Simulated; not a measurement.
# Angle-resolved view of the (100) face of wurtzite AlN (24-atom slab)

Aim: the bands that angle-resolved photoemission would see on the (100) face of wurtzite AlN (24-atom slab), and the vacuum level.

Main program and level: unnamed code; DFT, PBEsol, plane-wave PAW, scalar-relativistic; PAW set soft_1.

## 1. The starting structure

The cell holds 24 atoms: 12 Al and 12 N. Its edges and angles: a = 3.113 Å, b = 4.981 Å, c = 27.378 Å, α = 90.0°, β = 90.0°, γ = 90.0°. It derives from AlN. How the cell was made: stoichiometric; both faces alike; atoms in the cell: 24. Regions: L1, 2 atoms (1 Al and 1 N); L2, 2 atoms (1 Al and 1 N); L3, 2 atoms (1 Al and 1 N); mid, 4 atoms (2 Al and 2 N); rest, 14 atoms (7 Al and 7 N). Vacuum lies along c.

Coordinates:

```cif
data_structure
_symmetry_space_group_name_H-M 'P 1'
_symmetry_Int_Tables_number 1
_cell_length_a 3.1130
_cell_length_b 4.9810
_cell_length_c 27.3783
_cell_angle_alpha 90.000
_cell_angle_beta 90.000
_cell_angle_gamma 90.000
_cell_volume 424.52
loop_
_atom_site_label
_atom_site_type_symbol
_atom_site_fract_x
_atom_site_fract_y
_atom_site_fract_z
_atom_site_occupancy
Al1 Al 0.00000 0.50000 0.76259 1
N2 N 0.00000 0.12000 0.76259 1
Al3 Al 0.50000 0.00000 0.72976 1
N4 N 0.50000 0.62000 0.72976 1
Al5 Al 0.50000 0.50000 0.66412 1
N6 N 0.50000 0.12000 0.66412 1
Al7 Al 0.00000 0.00000 0.63129 1
N8 N 0.00000 0.62000 0.63129 1
Al9 Al 0.00000 0.50000 0.56565 1
N10 N 0.00000 0.12000 0.56565 1
Al11 Al 0.50000 0.00000 0.53282 1
N12 N 0.50000 0.62000 0.53282 1
N13 N 0.50000 0.12000 0.46718 1
Al14 Al 0.50000 0.50000 0.46718 1
Al15 Al 0.00000 0.00000 0.43435 1
N16 N 0.00000 0.62000 0.43435 1
Al17 Al 0.00000 0.50000 0.36871 1
N18 N 0.00000 0.12000 0.36871 1
N19 N 0.50000 0.62000 0.33588 1
Al20 Al 0.50000 0.00000 0.33588 1
Al21 Al 0.50000 0.50000 0.27024 1
N22 N 0.50000 0.12000 0.27024 1
Al23 Al 0.00000 0.00000 0.23741 1
N24 N 0.00000 0.62000 0.23741 1
```

## 2. Relaxation

The cut or typed positions aren't at rest, and spectra shift with geometry, so the relaxation comes first. 8 atoms are held to stand for the bulk.

input.yaml reads:

```yaml
crystal:
  lattice:
    - [3.113, 0.0, 0.0]
    - [0.0, 4.981, 0.0]
    - [0.0, 0.0, 27.3783311039]
  atoms:
    - { symbol: Al, position: [1.0, 0.5, 0.762585967] }
    - { symbol: "N", position: [1.0, 0.12, 0.762585967] }
    - { symbol: Al, position: [0.5, 0.0, 0.729762721] }
    - { symbol: "N", position: [0.5, 0.62, 0.729762721] }
    - { symbol: Al, position: [0.5, 0.5, 0.664116229] }
    - { symbol: "N", position: [0.5, 0.12, 0.664116229] }
    - { symbol: Al, position: [1.0, 0.0, 0.631292984] }
    - { symbol: "N", position: [1.0, 0.62, 0.631292984] }
    - { symbol: Al, position: [1.0, 0.5, 0.565646492] }
    - { symbol: "N", position: [1.0, 0.12, 0.565646492] }
    - { symbol: Al, position: [0.5, 0.0, 0.532823246] }
    - { symbol: "N", position: [0.5, 0.62, 0.532823246] }
    - { symbol: "N", position: [0.5, 0.12, 0.467176754] }
    - { symbol: Al, position: [0.5, 0.5, 0.467176754] }
    - { symbol: Al, position: [1.0, 0.0, 0.434353508] }
    - { symbol: "N", position: [1.0, 0.62, 0.434353508] }
    - { symbol: Al, position: [1.0, 0.5, 0.368707016] }
    - { symbol: "N", position: [1.0, 0.12, 0.368707016] }
    - { symbol: "N", position: [0.5, 0.62, 0.335883771] }
    - { symbol: Al, position: [0.5, 0.0, 0.335883771] }
    - { symbol: Al, position: [0.5, 0.5, 0.270237279] }
    - { symbol: "N", position: [0.5, 0.12, 0.270237279] }
    - { symbol: Al, position: [1.0, 0.0, 0.237414033] }
    - { symbol: "N", position: [1.0, 0.62, 0.237414033] }
kpoints:
  mp_grid: { grid: [8, 4, 1] }
scf:
  occupations: { method: fermi_dirac, width: 0.02 }
  n_extra_bands: 18
hamiltonian:
  xc: pbesol
  pseudopotentials: { kind: paw, paw: { folder: soft_1 }, xc_functional: pbe }
output:
  forces: true
  write_potential: true
  volumetric_format: []
relax:
  f_tol: 0.03
  max_steps: 45
  constraints: [{ sites: [8, 9, 10, 11, 12, 13, 14, 15] }]
```

Run with:

```
dft run input.yaml --threads 4 --pin off --max-ram 11264MiB --backend cpu --events-out ev --progress --plain --runs-dir out
```

Numbers of over 12 decimals in the logs are rounded to 6 here.

The log of the run:

```text
scf.n_extra_bands = 18 over 48 filled bands (N_el = 96.0): the run solves 66 bands
Engine: dft, x86_64-unknown-linux-gnu
Pseudopotentials: kind: paw
Pseudopotential: Al, paw, valence charge 3, recommended cutoff 420 eV (normal), soft_1/Al.paw
Pseudopotential: N, paw, valence charge 5, recommended cutoff 420 eV (normal), soft_1/N.paw
Functional definition: PBEsol
  exchange = pbesol_x
  correlation = pbesol_c
Crystal: 24 atoms, lattice volume = 424.524 Å³
Basis set: ecut = 420 eV, 8341 PW (Γ), exchange–correlation on 48×72×384 points (8 copies of the dense FFT grid, shifted against one another)
Bands: 66, of which v1, the nominal top of the filled ones, is band 48 counted from 1 (47 counted from 0)
Symmetry: 4 space group operations
Space group: Pmc21 (ITA 26), of the structure as read, at distance tolerance 7.5e-5 Å
k-points: 15 of 32 (time reversal used)
Non-local potential: Al, projectors of the file, l = 0: 2, l = 1: 2, l = 2: 1
Non-local potential: N, projectors of the file, l = 0: 2, l = 1: 2, l = 2: 1
PAW form: soft (Blöchl's): semilocal exchange-correlation on the pseudo side does not see the compensation charge
PAW frozen core: Al, regenerated for the run's functional, and the local potential with it (the file was generated under x = pbe(κ = 0.804, μ = 0.219515), c = pbe(β = 0.066725))
PAW frozen core: N, regenerated for the run's functional, and the local potential with it (the file was generated under x = pbe(κ = 0.804, μ = 0.219515), c = pbe(β = 0.066725))
PAW one-centre angular grid: Al, 110 points (default); XC on 64 Gauss nodes
PAW one-centre angular grid: N, 110 points (default); XC on 64 Gauss nodes
Initial density: superposition of atomic densities (neutral atoms: chi_scale 0, normalization atom)
Initial wavefunctions: pseudopotential atomic-orbital guess
Functional: x = pbesol(κ = 0.804, μ = 0.123457), c = pbesol(β = 0.046)
SCF iter   1: F=—  HF=-10896.590626 eV  |F-HF|=—  |Δ(HF+E_count)|=         —  Δρ=1.32e-1  dr2=9.78e1  ethr=3.10e-3  ⟨swp⟩=9.1  Hψ=5305  notcnv=0  defer=43
preconditioner: auto → Resta (q_TF=auto, 2.130 Å⁻¹)  ε∞=2.7  [insulator: Δε(μ)=4.502 eV  Ē_g=13.535 eV  σ=0.020 eV  W_gap=1.00  n_scr=58 (ndim 8)  ℏωp=17.7 eV  f_vac=0.338  D(μ)=0.00/eV (n_scr^D=0)  ε∞_Penn≈2.7  vacuum switching on, ρ_ref=1.3e-2 e/Å³]
SCF iter   2: F=—  HF=-10867.581283 eV  |F-HF|=—  |Δ(HF+E_count)|=    2.90e1  Δρ=4.66e-2  dr2=4.64e0  ethr=3.10e-3  ⟨swp⟩=4.7  Hψ=2798  notcnv=0  defer=168
SCF iter   3: F=—  HF=-10866.438546 eV  |F-HF|=—  |Δ(HF+E_count)|=    1.14e0  Δρ=2.12e-2  dr2=1.38e0  ethr=3.10e-3  ⟨swp⟩=3.7  Hψ=1851  notcnv=0  defer=167
SCF iter   4: F=—  HF=-10866.384992 eV  |F-HF|=—  |Δ(HF+E_count)|=   5.36e-2  Δρ=1.73e-2  dr2=1.47e0  ethr=1.44e-3  ⟨swp⟩=4.1  Hψ=1664  notcnv=0  defer=169
SCF iter   5: F=—  HF=-10866.090679 eV  |F-HF|=—  |Δ(HF+E_count)|=   2.94e-1  Δρ=3.04e-3  dr2=4.38e-2  ethr=1.44e-3  ⟨swp⟩=3.9  Hψ=1773  notcnv=0  defer=170
SCF iter   6: F=—  HF=-10866.087314 eV  |F-HF|=—  |Δ(HF+E_count)|=   3.37e-3  Δρ=7.62e-4  dr2=2.58e-3  ethr=4.56e-5  ⟨swp⟩=5.6  Hψ=2001  notcnv=0  defer=176
SCF iter   7: F=—  HF=-10866.087051 eV  |F-HF|=—  |Δ(HF+E_count)|=   2.63e-4  Δρ=2.13e-4  dr2=1.66e-4  ethr=2.69e-6  ⟨swp⟩=2.5  Hψ=1678  notcnv=0  defer=173
SCF iter   8: F=—  HF=-10866.087194 eV  |F-HF|=—  |Δ(HF+E_count)|=   1.44e-4  Δρ=6.69e-5  dr2=2.40e-5  ethr=1.73e-7  ⟨swp⟩=2.2  Hψ=1582  notcnv=0  defer=173
SCF iter   9: F=-10866.087195 eV  HF=-10866.087198 eV  |F-HF|=3.16e-6  |Δ(HF+E_count)|=   3.70e-6  Δρ=2.82e-5  dr2=4.61e-6  ethr=2.34e-8  ⟨swp⟩=12.1  Hψ=9304  notcnv=0
SCF 1 converged in 9 iterations: F = -10866.087195 eV  dr2 = 4.61e-6
  greatest PAW one-centre occupation: 0.790 electrons in one spin orbital (limit 2), on the N atom at site 21 (counted from 0), in its partial waves of l = 0
relax step   1: F+E_penalty+E_count = -10866.08719494 eV  Δ(F+E_penalty+E_count) = +0.000e0 eV  max|allowed force component| = 1.922e0 eV/Å  Δτ_max = 0.0000 Å  (9 SCF iters, dr2 threshold 2.25e-5 eV, accepted)
Initial density: handed on by an earlier stage of this run
Initial wavefunctions: those handed on with the density
iter 1 solved again at ethr=1.96e-4 eV; its pass at ethr=3.10e-3 eV (dr2=1.88e-1 eV) is discarded
SCF iter   1: F=—  HF=-10866.801015 eV  |F-HF|=—  |Δ(HF+E_count)|=         —  Δρ=6.09e-3  dr2=1.86e-1  ethr=1.96e-4  ⟨swp⟩=2.5  Hψ=4326  notcnv=0  defer=169
preconditioner: auto → Resta (q_TF=auto, 2.130 Å⁻¹)  ε∞=3.3  [insulator: Δε(μ)=2.493 eV  Ē_g=11.649 eV  σ=0.020 eV  W_gap=1.00  n_scr=58 (ndim 8)  ℏωp=17.7 eV  f_vac=0.366  D(μ)=0.00/eV (n_scr^D=0)  ε∞_Penn≈3.3  vacuum switching on, ρ_ref=9.8e-3 e/Å³]
SCF iter   2: F=—  HF=-10866.769421 eV  |F-HF|=—  |Δ(HF+E_count)|=   3.16e-2  Δρ=2.87e-3  dr2=3.85e-2  ethr=1.94e-4  ⟨swp⟩=3.2  Hψ=1537  notcnv=0  defer=168
SCF iter   3: F=—  HF=-10866.766876 eV  |F-HF|=—  |Δ(HF+E_count)|=   2.55e-3  Δρ=1.42e-3  dr2=1.15e-2  ethr=4.01e-5  ⟨swp⟩=3.1  Hψ=1866  notcnv=0  defer=173
SCF iter   4: F=—  HF=-10866.767596 eV  |F-HF|=—  |Δ(HF+E_count)|=   7.20e-4  Δρ=4.63e-4  dr2=1.25e-3  ethr=1.20e-5  ⟨swp⟩=3.2  Hψ=1627  notcnv=0  defer=173
SCF iter   5: F=—  HF=-10866.767777 eV  |F-HF|=—  |Δ(HF+E_count)|=   1.82e-4  Δρ=1.83e-4  dr2=2.38e-4  ethr=1.30e-6  ⟨swp⟩=2.5  Hψ=1628  notcnv=0  defer=173
SCF iter   6: F=-10866.767873 eV  HF=-10866.767858 eV  |F-HF|=1.43e-5  |Δ(HF+E_count)|=   8.08e-5  Δρ=5.65e-5  dr2=1.82e-5  ethr=1.04e-7  ⟨swp⟩=10.9  Hψ=9222  notcnv=0
SCF 2 converged in 6 iterations: F = -10866.767873 eV  dr2 = 1.82e-5
  greatest PAW one-centre occupation: 0.791 electrons in one spin orbital (limit 2), on the N atom at site 21 (counted from 0), in its partial waves of l = 0
relax step   2: F+E_penalty+E_count = -10866.76787253 eV  Δ(F+E_penalty+E_count) = -6.807e-1 eV  max|allowed force component| = 1.077e0 eV/Å  Δτ_max = 0.1729 Å  (6 SCF iters, dr2 threshold 1.00e-4 eV, accepted)
SCF iter   1: F=—  HF=-10867.119844 eV  |F-HF|=—  |Δ(HF+E_count)|=         —  Δρ=7.95e-3  dr2=3.38e-1  ethr=9.29e-4  ⟨swp⟩=4.3  Hψ=2609  notcnv=0  defer=165
preconditioner: auto → Resta (q_TF=auto, 2.130 Å⁻¹)  ε∞=3.3  [insulator: Δε(μ)=3.020 eV  Ē_g=11.739 eV  σ=0.020 eV  W_gap=1.00  n_scr=58 (ndim 8)  ℏωp=17.7 eV  f_vac=0.370  D(μ)=0.00/eV (n_scr^D=0)  ε∞_Penn≈3.3  vacuum switching on, ρ_ref=1.0e-2 e/Å³]
SCF iter   2: F=—  HF=-10867.029769 eV  |F-HF|=—  |Δ(HF+E_count)|=   9.01e-2  Δρ=3.06e-3  dr2=5.09e-2  ethr=3.52e-4  ⟨swp⟩=2.6  Hψ=1813  notcnv=0  defer=179
SCF iter   3: F=—  HF=-10867.019231 eV  |F-HF|=—  |Δ(HF+E_count)|=   1.05e-2  Δρ=1.46e-3  dr2=1.01e-2  ethr=5.30e-5  ⟨swp⟩=3.1  Hψ=1530  notcnv=0  defer=180
SCF iter   4: F=—  HF=-10867.017839 eV  |F-HF|=—  |Δ(HF+E_count)|=   1.39e-3  Δρ=3.76e-4  dr2=6.32e-4  ethr=1.05e-5  ⟨swp⟩=2.1  Hψ=1560  notcnv=0  defer=179
SCF iter   5: F=—  HF=-10867.018015 eV  |F-HF|=—  |Δ(HF+E_count)|=   1.76e-4  Δρ=1.95e-4  dr2=1.84e-4  ethr=6.58e-7  ⟨swp⟩=2.4  Hψ=1646  notcnv=0  defer=179
SCF iter   6: F=-10867.018020 eV  HF=-10867.018021 eV  |F-HF|=1.37e-6  |Δ(HF+E_count)|=   6.43e-6  Δρ=5.23e-5  dr2=1.13e-5  ethr=7.54e-8  ⟨swp⟩=10.9  Hψ=9209  notcnv=0
SCF 3 converged in 6 iterations: F = -10867.018020 eV  dr2 = 1.13e-5
  greatest PAW one-centre occupation: 0.794 electrons in one spin orbital (limit 2), on the N atom at site 23 (counted from 0), in its partial waves of l = 0
relax step   3: F+E_penalty+E_count = -10867.01801982 eV  Δ(F+E_penalty+E_count) = -2.501e-1 eV  max|allowed force component| = 8.206e-1 eV/Å  Δτ_max = 0.1100 Å  (6 SCF iters, dr2 threshold 7.24e-5 eV, accepted)
SCF iter   1: F=—  HF=-10867.068685 eV  |F-HF|=—  |Δ(HF+E_count)|=         —  Δρ=2.42e-3  dr2=3.86e-2  ethr=3.74e-4  ⟨swp⟩=2.8  Hψ=2032  notcnv=0  defer=178
preconditioner: auto → Resta (q_TF=auto, 2.130 Å⁻¹)  ε∞=3.3  [insulator: Δε(μ)=2.810 eV  Ē_g=11.729 eV  σ=0.020 eV  W_gap=1.00  n_scr=58 (ndim 8)  ℏωp=17.7 eV  f_vac=0.369  D(μ)=0.00/eV (n_scr^D=0)  ε∞_Penn≈3.3  vacuum switching on, ρ_ref=1.0e-2 e/Å³]
SCF iter   2: F=—  HF=-10867.056841 eV  |F-HF|=—  |Δ(HF+E_count)|=   1.18e-2  Δρ=9.50e-4  dr2=5.59e-3  ethr=4.02e-5  ⟨swp⟩=2.7  Hψ=1710  notcnv=0  defer=177
SCF iter   3: F=—  HF=-10867.055319 eV  |F-HF|=—  |Δ(HF+E_count)|=   1.52e-3  Δρ=5.63e-4  dr2=1.34e-3  ethr=5.82e-6  ⟨swp⟩=2.0  Hψ=1500  notcnv=0  defer=175
SCF iter   4: F=—  HF=-10867.055050 eV  |F-HF|=—  |Δ(HF+E_count)|=   2.69e-4  Δρ=1.43e-4  dr2=1.13e-4  ethr=1.40e-6  ⟨swp⟩=2.0  Hψ=1529  notcnv=0  defer=175
SCF iter   5: F=-10867.055034 eV  HF=-10867.055047 eV  |F-HF|=1.35e-5  |Δ(HF+E_count)|=   3.29e-6  Δρ=6.71e-5  dr2=2.46e-5  ethr=1.04e-7  ⟨swp⟩=10.6  Hψ=8964  notcnv=0
SCF 4 converged in 5 iterations: F = -10867.055034 eV  dr2 = 2.46e-5
  greatest PAW one-centre occupation: 0.793 electrons in one spin orbital (limit 2), on the N atom at site 23 (counted from 0), in its partial waves of l = 0
relax step   4: F+E_penalty+E_count = -10867.05503356 eV  Δ(F+E_penalty+E_count) = -3.701e-2 eV  max|allowed force component| = 7.583e-2 eV/Å  Δτ_max = 0.0316 Å  (5 SCF iters, dr2 threshold 1.00e-4 eV, accepted)
SCF iter   1: F=—  HF=-10867.057353 eV  |F-HF|=—  |Δ(HF+E_count)|=         —  Δρ=6.35e-4  dr2=2.51e-3  ethr=4.19e-5  ⟨swp⟩=2.9  Hψ=1983  notcnv=0  defer=175
preconditioner: auto → Resta (q_TF=auto, 2.130 Å⁻¹)  ε∞=3.3  [insulator: Δε(μ)=2.780 eV  Ē_g=11.720 eV  σ=0.020 eV  W_gap=1.00  n_scr=58 (ndim 8)  ℏωp=17.7 eV  f_vac=0.368  D(μ)=0.00/eV (n_scr^D=0)  ε∞_Penn≈3.3  vacuum switching on, ρ_ref=1.0e-2 e/Å³]
SCF iter   2: F=—  HF=-10867.056548 eV  |F-HF|=—  |Δ(HF+E_count)|=   8.05e-4  Δρ=2.82e-4  dr2=4.65e-4  ethr=2.62e-6  ⟨swp⟩=2.4  Hψ=1642  notcnv=0  defer=175
SCF iter   3: F=—  HF=-10867.056394 eV  |F-HF|=—  |Δ(HF+E_count)|=   1.54e-4  Δρ=1.17e-4  dr2=6.20e-5  ethr=4.84e-7  ⟨swp⟩=2.0  Hψ=1436  notcnv=0  defer=175
SCF iter   4: F=—  HF=-10867.056228 eV  |F-HF|=—  |Δ(HF+E_count)|=   1.66e-4  Δρ=3.30e-5  dr2=4.90e-6  ethr=6.45e-8  ⟨swp⟩=2.0  Hψ=1531  notcnv=0  defer=175
SCF iter   5: F=—  HF=-10867.056228 eV  |F-HF|=—  |Δ(HF+E_count)|=   3.94e-7  Δρ=1.08e-5  dr2=6.69e-7  ethr=5.11e-9  ⟨swp⟩=2.3  Hψ=1644  notcnv=0  defer=175
SCF iter   6: F=—  HF=-10867.056229 eV  |F-HF|=—  |Δ(HF+E_count)|=   1.51e-7  Δρ=5.05e-6  dr2=1.30e-7  ethr=1.04e-10  ⟨swp⟩=10.4  Hψ=7220  notcnv=0
SCF iter   7: F=-10867.056229 eV  HF=-10867.056229 eV  |F-HF|=1.82e-9  |Δ(HF+E_count)|=   3.14e-8  Δρ=1.72e-6  dr2=1.81e-8  ethr=1.04e-10  ⟨swp⟩=9.5  Hψ=6560  notcnv=0
SCF 5 converged in 7 iterations: F = -10867.056229 eV  dr2 = 1.81e-8
relax step   5: F+E_penalty+E_count = -10867.05622863 eV  Δ(F+E_penalty+E_count) = -1.195e-3 eV  max|allowed force component| = 6.460e-2 eV/Å  Δτ_max = 0.0070 Å  (7 SCF iters, accepted)
SCF iter   1: F=—  HF=-10867.057025 eV  |F-HF|=—  |Δ(HF+E_count)|=         —  Δρ=2.54e-4  dr2=3.71e-4  ethr=4.73e-6  ⟨swp⟩=2.0  Hψ=2039  notcnv=0  defer=175
preconditioner: auto → Resta (q_TF=auto, 2.130 Å⁻¹)  ε∞=3.3  [insulator: Δε(μ)=2.786 eV  Ē_g=11.717 eV  σ=0.020 eV  W_gap=1.00  n_scr=58 (ndim 8)  ℏωp=17.7 eV  f_vac=0.369  D(μ)=0.00/eV (n_scr^D=0)  ε∞_Penn≈3.3  vacuum switching on, ρ_ref=1.0e-2 e/Å³]
SCF iter   2: F=—  HF=-10867.056915 eV  |F-HF|=—  |Δ(HF+E_count)|=   1.10e-4  Δρ=1.16e-4  dr2=6.84e-5  ethr=3.87e-7  ⟨swp⟩=2.3  Hψ=1670  notcnv=0  defer=175
SCF iter   3: F=—  HF=-10867.056741 eV  |F-HF|=—  |Δ(HF+E_count)|=   1.73e-4  Δρ=4.91e-5  dr2=1.02e-5  ethr=7.13e-8  ⟨swp⟩=2.1  Hψ=1463  notcnv=0  defer=175
SCF iter   4: F=—  HF=-10867.056740 eV  |F-HF|=—  |Δ(HF+E_count)|=   1.59e-6  Δρ=1.81e-5  dr2=1.81e-6  ethr=1.06e-8  ⟨swp⟩=2.0  Hψ=1530  notcnv=0  defer=175
SCF iter   5: F=—  HF=-10867.056740 eV  |F-HF|=—  |Δ(HF+E_count)|=   5.38e-8  Δρ=5.21e-6  dr2=1.79e-7  ethr=1.89e-9  ⟨swp⟩=2.0  Hψ=1395  notcnv=0  defer=175
SCF iter   6: F=-10867.056740 eV  HF=-10867.056740 eV  |F-HF|=4.40e-9  |Δ(HF+E_count)|=   3.36e-8  Δρ=2.01e-6  dr2=2.20e-8  ethr=1.04e-10  ⟨swp⟩=9.9  Hψ=6989  notcnv=0
SCF 6 converged in 6 iterations: F = -10867.056740 eV  dr2 = 2.20e-8
relax step   6: F+E_penalty+E_count = -10867.05673969 eV  Δ(F+E_penalty+E_count) = -5.111e-4 eV  max|allowed force component| = 2.955e-3 eV/Å  Δτ_max = 0.0045 Å  (6 SCF iters, accepted)
NSCF: frozen V_eff on 15 k-points
the band table was solved once a step of the walk had ended and its energy, with any forces and stress, was formed, with the checks that follow a solve (7368 applications of the Hamiltonian). They found nothing against the state; the energy, forces and stress were not computed again (output.eigenvalues in the input reference)
WARN: The output density's exchange-correlation potential varies sharply where the density is thin. Do not read a vacuum level from v_tot or v_xc, or from such a field of the output density. On a cell that repeats whose density bears no net charge and no dipole along the vacuum's axis use v_es (v_loc + v_h of the components); under efield.dipole_correction with no amplitude use v_es + v_field, which holds any externa [...]
SCF converged after 6 iterations
Free energy (F): -10867.056740 eV
Harris-Foulkes:  -10867.056740 eV  (|F-HF|=4.40e-9)
Internal energy: -10867.056740 eV  (E = F + TS)
E sigma→0 (E₀):  -10867.056740 eV
Fermi energy:    3.414139 eV
--- Per-component energies (eV) ---
  E_band       = -330.099197
  E_kinetic    = 1867.268809
  E_local      = -44808.911564  (includes V_loc(G=0)·N_el)
  E_nonlocal   = 540.505350
  E_hartree    = 21817.380130
  E_xc         = -1173.114685
  E_vxc        = -1274.092330  (∫ρ·V_xc dr)
  E_paw        = -6964.644988  (= ΣΔE_a)
  E_vpaw       = -289.657497  (= ΣTr[D̂ρ^β])
  E_aug_tail   = 0.010127  (compensation charges beyond the density's cutoff)
  E_ewald      = 17853.883227
  E_core_change = 0.566854  (= ΣΔE_core)
  E_smearing   = -0.000000  (= −TS)
  E_closure    = 0.000000  (closes the sum)
  Σ components = -10867.056740   (vs F -10867.056740, Δ=0.00e0)
--- Forces (eV/Å), atoms counted from 1 ---
  atom   1  Al    -0.00000000    -0.00116733    -0.00009929
  atom   2  N     -0.00000000     0.00143391    -0.00226626
  atom   3  Al     0.00000000    -0.00060809    -0.00027731
  atom   4  N     -0.00000000    -0.00012156    -0.00014964
  atom   5  Al     0.00000000     0.00026782     0.00189696
  atom   6  N      0.00000000     0.00137515     0.00078903
  atom   7  Al     0.00000000    -0.00071306     0.00217778
  atom   8  N     -0.00000000    -0.00214588    -0.00295527
  atom   9  Al     0.00000000     0.09655857    -0.11306691
  atom  10  N      0.00000000    -0.11988946    -0.01556606
  atom  11  Al    -0.00000000     0.15324321     0.06194566
  atom  12  N      0.00000000    -0.12822365     0.06509438
  atom  13  N      0.00000000    -0.12822365    -0.06509438
  atom  14  Al    -0.00000000     0.15324321    -0.06194566
  atom  15  Al     0.00000000     0.09655857     0.11306691
  atom  16  N      0.00000000    -0.11988946     0.01556606
  atom  17  Al     0.00000000    -0.00071306    -0.00217778
  atom  18  N     -0.00000000    -0.00214588     0.00295527
  atom  19  N      0.00000000     0.00137515    -0.00078903
  atom  20  Al     0.00000000     0.00026782    -0.00189696
  atom  21  Al     0.00000000    -0.00060809     0.00027731
  atom  22  N     -0.00000000    -0.00012156     0.00014964
  atom  23  Al    -0.00000000    -0.00116733     0.00009929
  atom  24  N     -0.00000000     0.00143391     0.00226626
  max |Σ_I F_I| component: 1.93e-5 eV/Å
--- Band table (eV; the first three rows and the last of 15) ---
  k-point 0: bands = [... 44 lower, 1.6928, 1.6994, 1.8632, 1.8838, 4.7806, 4.8758, 6.3959, 7.1922, ... 14 higher]
  k-point 1: bands = [... 44 lower, 1.6057, 1.6157, 1.7927, 1.8266, 5.2360, 5.2564, 6.6750, 6.9138, ... 14 higher]
  k-point 2: bands = [... 44 lower, 1.5155, 1.5155, 1.8252, 1.8252, 5.4226, 5.4226, 6.9260, 6.9260, ... 14 higher]
  k-point 14: bands = [... 44 lower, 0.8704, 0.8704, 1.9946, 1.9946, 5.9373, 5.9373, 7.0251, 7.0251, ... 14 higher]
--- Relaxed structure (6 steps of the walk, 6 accepted, 0 SCFs on fresh bases) ---
  F+E_penalty+E_count = -10867.05673969 eV   max|allowed force component| = 2.955e-3 eV/Å
  atoms:
    - { symbol: Al, position: [1.000000, 0.475668, 0.753257] }
    - { symbol: N, position: [1.000000, 0.123371, 0.761167] }
    - { symbol: Al, position: [0.500000, 0.00783373, 0.732736] }
    - { symbol: N, position: [0.500000, 0.625675, 0.730028] }
    - { symbol: Al, position: [0.500000, 0.498959, 0.662826] }
    - { symbol: N, position: [0.500000, 0.119329, 0.664099] }
    - { symbol: Al, position: [1.000000, 0.00378212, 0.631806] }
    - { symbol: N, position: [1.000000, 0.620427, 0.631381] }
    - { symbol: Al, position: [1.000000, 0.5, 0.565646] }
    - { symbol: N, position: [1.000000, 0.12, 0.565646] }
    - { symbol: Al, position: [0.500000, 0.0, 0.532823246] }
    - { symbol: N, position: [0.500000, 0.62, 0.532823246] }
    - { symbol: N, position: [0.500000, 0.12, 0.467177] }
    - { symbol: Al, position: [0.500000, 0.5, 0.467177] }
    - { symbol: Al, position: [1.000000, 0.0, 0.434354] }
    - { symbol: N, position: [1.000000, 0.62, 0.434354] }
    - { symbol: Al, position: [1.000000, 0.503782, 0.368194] }
    - { symbol: N, position: [1.000000, 0.120427, 0.368619] }
    - { symbol: N, position: [0.500000, 0.619329, 0.335901] }
    - { symbol: Al, position: [0.500000, -0.00104128, 0.337174] }
    - { symbol: Al, position: [0.500000, 0.507834, 0.267264] }
    - { symbol: N, position: [0.500000, 0.125675, 0.269972] }
    - { symbol: Al, position: [1.000000, -0.024332, 0.246743] }
    - { symbol: N, position: [1.000000, 0.623371, 0.238833] }
```

Elapsed: 21 s, on 4 threads of AMD EPYC 9B45 (Zen 5), shared host; peak memory 1 GiB.

(Continued in part 2 of 3.)

[Logs are printed without paths, hosts, clocks, repeated set-up lines and the standing remarks that a program may print on its own settings, such as how far it seeks lower states.]

[Hosts, paths, dates, database ids (printed as entryN), source tags and the programs' standing remarks are cut or masked in the printed files.]

[Maps of the electrostatic potential energy from the program leave out the sawtooth potential of an applied field or a dipole correction, so their vacuum need not be flat; work functions include it.]
